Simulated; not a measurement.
# N_i (6-fold void) (+1) in a 54-atom cell of AlN (F-43m), part 2 of 2

How does the lattice of AlN (F-43m) respond to N_i (6-fold void) at charge +1, and which states lie at the filling edge? The model is a cell of 54 host atoms with 1 N put in.

Plane-wave PAW DFT, r2SCAN; relaxation and single points of a defect supercell at fixed charge in a uniform background.

So far: The structure; Relaxation, r2SCAN.

### 2. Relaxation, r2SCAN (continued)

Level of this step: plane-wave PAW DFT, r2SCAN; relaxation of all atoms of a defect supercell at fixed charge in a uniform background.

Step by step:

```
step  energy less that of the first step (eV)  largest force component (eV/Å)
   1                                   0.0000                          7.5361
   2                                  -2.2766                          4.3844
   3                                  -3.2725                          1.3744
   4                                  -3.7001                          1.6049
   5                                  -3.8067                          1.4868
   6                                  -4.2458                          0.7454
   7                                  -4.5881                          0.9577
   8                                  -4.9198                          1.1353
   9                                  -5.1342                          0.7943
  10                                  -5.3496                          0.9443
  11                                  -5.4910                          0.6311
  12                                  -5.6623                          0.7715
  13                                  -5.7042                          0.7047
  14                                  -5.7205                          0.2779
  15                                  -5.6370                          1.0155
  16                                  -5.7345                          0.1593
  17                                  -5.7367                          0.0749
  18                                  -5.7373                          0.0326
  19                                  -5.7374                          0.0105
```

Relaxation step 15 was tried and not accepted.

The atoms that moved most (Å, from the sites as typed, ahead of the random displacement, the mean shift of all atoms taken out):

```
atom      dx      dy      dz  length
 N55   0.362  -0.788   0.664   1.092
 N44   0.337  -0.255  -0.241   0.487
 Al7  -0.294   0.267   0.234   0.461
Al45   0.097   0.105  -0.112   0.182
Al49   0.086  -0.140   0.071   0.179
Al43  -0.079  -0.110  -0.089   0.162
  N2  -0.095   0.083  -0.011   0.127
  N8  -0.012   0.062   0.048   0.079
```

The largest force component ends at 0.0105 eV/Å, within the tolerance of 0.02 eV/Å. The energy fell by 5.74 eV, counted from the randomly displaced start.

Neighbours of N55 at the end:

```csv
atom,distance (Å)
N44,1.274
Al7,1.779
Al45,1.938
N2,2.533
N8,2.541
Al43,2.622
Al49,2.700
N40,2.725
N46,2.769
```

Among the atoms that came to bonding distance: N44–N55 1.27 Å (from 1.81).

### 3. Single point

The relaxed structure is kept and the sampling changed to a 2×2×2 shifted mesh. This run also reports how far each state near the gap is spread.

The sampling is now a 2×2×2 shifted mesh.

The input, qp1.point/input.yaml:

```yaml
crystal:
  checkpoint: "../qp1.relax.run"
  host: checkpoint
total_charge: 1
basis:
  ecutwfc: 500
  xc_grid: 2
hamiltonian:
  xc: r2scan
kpoints:
  mp_grid: { grid: [2, 2, 2], shift: [0.5, 0.5, 0.5] }
scf:
  occupations: { method: fermi_dirac, width: 0.01 }
  max_iter: 100
output:
  forces: true
  eigenvalues: true
  charged_corrections:
    epsilon: 4.64
    static_epsilon: 8.52
    defect_position: [0.875, 0.208333, 0.208333]
  eigenstates: { localisation: true }
  populations: true
  band_densities: [{ bands: [v1, v1] }, { bands: [c1, c1] }]
  write_density: true
  write_potential: true
  volumetric_format: npy
checkpoint:
  read: "../qp1.relax.run"
  write: "../qp1.point.run"
  compress: false
  write_wavefunctions: false
  write_every: 100000
```

On the command line:

```console
dft run input.yaml --threads 4 --pin off --max-ram 7536MiB --backend cpu --events-out ev --progress --plain --runs-dir out
```

Numbers of over 12 decimals in the logs are rounded to 6 here.

Log:

```text
[...]
crystal.checkpoint: the structure is that of <dir>, a `relax` run, at its step 19: its result, under r2scan at a charge of 1 e; 55 atoms read, 0 with a starting moment; crystal.structure_sha256 for this input is
[...]
Crystal: 55 atoms, lattice volume = 563.217 Å³
Basis set: ecut = 500 eV, 14331 PW (Γ), exchange–correlation on 144×144×144 points (8 copies of the dense FFT grid, shifted against one another)
Bands: 165, of which v1, the nominal top of the filled ones, is band 110 counted from 1 (109 counted from 0)
Symmetry: 1 space group operations
[...]
k-points: 4 of 8 (time reversal used)
[...]
SCF iter   8: F=-25455.602657 eV  HF=-25455.602657 eV  |F-HF|=1.54e-9  |Δ(HF+E_count)|=   2.00e-8  Δρ=1.31e-6  dr2=9.27e-9  dr2_τ=1.37e-9  ethr=4.55e-11  ⟨swp⟩=16.5  Hψ=4726  notcnv=0
SCF 1 converged in 8 iterations: F = -25455.602657 eV  dr2 = 9.27e-9
[...]
SCF converged after 8 iterations
Free energy (F): -25455.602657 eV
[...]
Internal energy: -25455.602657 eV  (E = F + TS)
E sigma→0 (E₀):  -25455.602657 eV
Fermi energy:    8.294722 eV
[...]
--- Forces (eV/Å), atoms counted from 1 ---
  atom   1  Al     0.02154821    -0.00777283    -0.02141040
  atom   2  N     -0.09388626    -0.03435764    -0.11063958
  atom   3  Al     0.06926824     0.07480226     0.00277356
  atom   4  N     -0.05129521    -0.01999187    -0.04332430
  [... 2 atoms left out ...]
  atom   7  Al     0.18996272    -0.04988769     0.05364494
  [... 1 atom left out ...]
  atom   9  Al     0.02332221    -0.01850252     0.05907287
  [... 28 atoms left out ...]
  atom  38  N     -0.06182536    -0.00637833    -0.05693698
  [... 1 atom left out ...]
  atom  40  N     -0.04204928    -0.05393575    -0.09324714
  [... 3 atoms left out ...]
  atom  44  N     -0.28600032    -0.31933452    -0.39543167
  atom  45  Al     0.01508587    -0.00690217     0.09707559
  [... 9 atoms left out ...]
  atom  55  N      0.06851294     0.31215721     0.23594857
  max |Σ_I F_I| component: 7.12e-2 eV/Å
--- Charged-cell corrections in eV (Makov–Payne, q = +1.000 e, ε = 4.640 of the electrons, 8.520 with the ions) ---
[...]
E_corr1          = +0.542689  (monopole, q²α_M/2εL)
  F Makov-Payne    = n/a  (the rows are of the electrons' constant alone; dft place-levels tells what screens the charge)
[...]
--- Band table (eV) ---
[...]
[... further k-points left out ...]
--- Löwdin populations: 55 sites ---
  site symbol       q [e]
     0     Al      1.8535
     1      N      6.0428
     2     Al      1.8411
     3      N      6.0542
  [... 2 atoms left out ...]
     6     Al      1.8528
  [... 1 atom left out ...]
     8     Al      1.8439
  [... 28 atoms left out ...]
    37      N      6.0471
  [... 1 atom left out ...]
    39      N      6.0572
  [... 3 atoms left out ...]
    43      N      5.4715
    44     Al      1.8178
  [... 9 atoms left out ...]
    54      N      5.2729
  spilling = 0.008431 (of n_electrons = 220.000000)
--- Band densities, each state counted as filled ---
  window                                       electrons  max residual (eV)  cut levels
  bands: [v1, v1]                               2.000000             2.4e-9           0
  bands: [c1, c1]                               2.000000             1.9e-4           0
```

Run time: 51 s. Hardware: 4 threads of Arm Neoverse V1, shared host; peak memory 2.5 GiB; 3.2 min of CPU time.

The column dr2 measures how far the density is from self-consistency, as an energy; F and HF (Harris–Foulkes) agree once it is small.

Under r2SCAN at a 2×2×2 shifted mesh the largest force component on this structure is 0.40 eV/Å, so it isn't at rest in these settings.

From eigenstates.tsv, first k-point; energies on the run's zero. The participation number counts the atoms that a state is spread over, of 55; bands count from 0.

| spin | band | energy (eV) | occupation | participation | largest share on | share |
| --- | --- | --- | --- | --- | --- | --- |
| both | 104 | 6.485 | 2.00 | 30.5 | N14 | 0.06 |
| both | 105 | 6.541 | 2.00 | 31.9 | N30 | 0.05 |
| both | 106 | 6.561 | 2.00 | 32.0 | N16 | 0.06 |
| both | 107 | 6.772 | 2.00 | 27.5 | N22 | 0.06 |
| both | 108 | 6.800 | 2.00 | 27.7 | N52 | 0.06 |
| both | 109 | 7.804 | 2.00 | 4.6 | N44 | 0.33 |
| both | 110 | 8.491 | 0.00 | 3.6 | N55 | 0.46 |
| both | 111 | 11.652 | 0.00 | 27.8 | Al7 | 0.12 |
| both | 112 | 11.919 | 0.00 | 46.7 | Al49 | 0.04 |
| both | 113 | 12.048 | 0.00 | 46.6 | Al41 | 0.04 |
| both | 114 | 12.228 | 0.00 | 51.1 | Al47 | 0.03 |

Under r2SCAN at the first k-point of a 2×2×2 shifted mesh, the highest filled state is spread over 5 of 55 atoms, and the lowest empty one, 0.69 eV above it, is spread over 4 of 55 atoms.

Löwdin populations of the atoms near the centre, and their excess over far atoms of the same element, which can also hold differences between inequivalent host sites (the log counts sites from 0):

| atom | distance from the centre (Å) | electrons | excess |
| --- | --- | --- | --- |
| N55 | 1.10 | 5.273 | -0.779 |
| Al3 | 1.81 | 1.841 | -0.017 |
| N40 | 1.86 | 6.057 | 0.005 |
| Al45 | 1.91 | 1.818 | -0.040 |
| N2 | 1.92 | 6.043 | -0.009 |
| Al7 | 2.08 | 1.853 | -0.005 |
| N44 | 2.12 | 5.472 | -0.581 |
| N38 | 2.80 | 6.047 | -0.005 |

Smooth density of the highest filled band in the bc plane at fractional x = 0.875, through the centre, with atoms of N within 0.45 Å of it.

Ten steps, logarithmic in the rise over the least value, from '0' (0.00 Å⁻³) to '9' (0.64 Å⁻³), each cell a mean:
```
00000000234320000000000000
00000000001100000000000000
00000000000000000000000000
00000000000000000000000000
00000000000000000000000000
00000000000000000000000000
00000000000000000000000000
00000000000000000000000000
00000000000000000000000000
00000000000000000000000000
00000000000000000000000000
00000000000000000000000000
00000000000000000000000000
00000000000000000000000000
01000000010000000000000000
01000000000000000000000000
00000222100000000000000000
00001344320000000000000000
00001356642000000000000000
00000257763100000000000000
00000014652000000000000000
00000015897300000000000000
00000014798520000000000000
00000002467531000000000000
```
Columns run along b (9.3 Å), rows up along c (9.3 Å). Atoms in or near the plane, at fractional coordinates: N at (0.35, 0.12).

Smooth density of the lowest empty band in the bc plane at fractional x = 0.875, through the centre, with atoms of N within 0.45 Å of it.

Values in units of 1e-1 Å⁻³, 13 rows by 16 columns, each cell a mean:
```
0.0 0.0 0.0 0.0 0.0 0.1 0.0 0.0 0.0 0.0 0.0 0.0 0.0 0.0 0.0 0.0
0.0 0.0 0.0 0.0 0.0 0.0 0.0 0.0 0.0 0.0 0.0 0.0 0.0 0.0 0.0 0.0
0.0 0.0 0.0 0.0 0.0 0.0 0.0 0.0 0.0 0.0 0.0 0.0 0.0 0.0 0.0 0.0
0.0 0.0 0.0 0.0 0.0 0.0 0.0 0.0 0.0 0.0 0.0 0.0 0.0 0.0 0.0 0.0
0.0 0.0 0.0 0.0 0.0 0.0 0.0 0.0 0.0 0.0 0.0 0.0 0.0 0.0 0.0 0.0
0.0 0.0 0.0 0.0 0.0 0.0 0.0 0.0 0.0 0.0 0.0 0.0 0.0 0.0 0.0 0.0
0.0 0.0 0.0 0.0 0.0 0.0 0.0 0.0 0.0 0.0 0.0 0.0 0.0 0.0 0.0 0.0
0.0 0.0 0.0 0.0 0.0 0.0 0.0 0.0 0.0 0.0 0.0 0.0 0.0 0.0 0.0 0.0
0.0 0.0 0.0 0.0 0.0 0.0 0.0 0.0 0.0 0.0 0.0 0.0 0.0 0.0 0.0 0.0
0.0 0.0 0.0 0.1 0.0 0.1 0.0 0.0 0.0 0.0 0.0 0.0 0.0 0.0 0.0 0.0
0.0 0.0 0.1 0.8 1.2 1.5 1.2 0.2 0.0 0.0 0.0 0.0 0.0 0.0 0.0 0.0
0.0 0.0 0.1 0.7 4.2 3.8 5.4 1.0 0.1 0.0 0.0 0.0 0.0 0.0 0.0 0.0
0.0 0.0 0.0 0.1 0.7 0.9 0.8 0.7 0.1 0.0 0.0 0.0 0.0 0.0 0.0 0.0
```
Columns run along b (9.3 Å), rows up along c (9.3 Å). Atoms in or near the plane, at fractional coordinates: N at (0.35, 0.12).

Valence density in the bc plane at fractional x = 0.875, through the centre, with atoms of N within 0.45 Å of it. It is the smooth field of the valence electrons, not physical close to the nuclei.

Ten steps, logarithmic in the rise over the least value, from '0' (0.0 e/Å³) to '9' (3.6 e/Å³), each cell a mean:
```
34443100123320001344432112
22332100001100000123321101
11111111100000001111111111
21111112221000112221111122
43211123443110123432111234
55421124555321124554311234
66542123566531124565421134
56543112456542113455532123
34443111244432112344432112
22332111123322101123322101
11111111111111111111111111
21111112221111122221111122
43211123443211123432111234
55421123555321124554311234
56532123566431124565421134
55542112455542113455532123
34442212234432112344432112
22322233322322101123321101
11112355542111111111111111
21101367864210122221111122
43211258996310123432111133
55421147998521124554311134
56542125788631124565421134
55543102456531013455532123
```
Columns run along b (9.3 Å), rows up along c (9.3 Å). Atoms in or near the plane, at fractional coordinates: N at (0.35, 0.12).

From the caveats of place-levels on the r2SCAN run of this state at a 2×2×2 shifted mesh, each cut to its opening words:

- charge +1: the far atoms show a dipole or second moment of the defect's charge, for which the correction takes or leaves out 0.161 eV: further moments aren't read, and [...]

### 4. Summary of results

```
charge                                                                 : +1
total moment                                                           : none, the run has no spin polarisation
energy over the lowest state of this charge, uncorrected               : 0.73 eV
energy gained in the first finished relaxation of this state as set up : 5.74 eV, from the start as set up
largest displacement from the places given at the start                : 1.09 Å
neighbours of N55                                                      : N 1.27, Al 1.78, Al 1.94, N 2.53, N 2.54, Al 2.62 Å
correction by place-levels, image charge and alignment (r2SCAN)        : 0.41 eV
highest filled state at the first k-point                              : spread over 5 of 55 atoms
lowest empty state at the first k-point                                : 0.69 eV above it, spread over 4 of 55 atoms
```

At charge +1 the cell relaxes by 5.74 eV from its start (a figure that depends in part on that start) in its first finished relaxation; after the last one (r2SCAN) atoms stand up to 1.09 Å from the places given at the start; at the first k-point the highest filled state is spread over 5 of 55 atoms and the lowest empty one lies 0.69 eV above it. place-levels (r2SCAN) holds charge +1 at 2 μB (lowest) and 0 μB (0.74 eV over the lowest), and puts (+1/0) at 1.85 eV above the valence top, with a gap of 3.93 eV. Another run of this charge, with another spin or start, lies 0.73 eV lower under r2SCAN at a 2×2×2 shifted mesh, so this is not the ground state. The energy fell by 5.737 eV from the randomly displaced start; against the sites as typed, N55 ends farthest off, by 1.09 Å, once the mean shift is taken out. N55 ends 1.10 Å from where it was put, so the defect's name tells the start alone. Limits: r2SCAN makes the gap too small and tends to spread out bound carriers; force components of up to 0.40 eV/Å remain in a run at the final settings.

[Logs are printed without paths, hosts, clocks, repeated set-up lines and the standing remarks that a program may print on its own settings, such as how far it seeks lower states.]

[Hosts, paths, dates, database ids (printed as entryN), source tags and the programs' standing remarks are cut or masked in the printed files.]

[A defect's name tells the site on which it was built; relaxed atoms can leave that site.]

[For some hosts the program warned that the k-mesh of the response run may be too coarse for force constants and the static dielectric constant; such warnings are not shown here.]
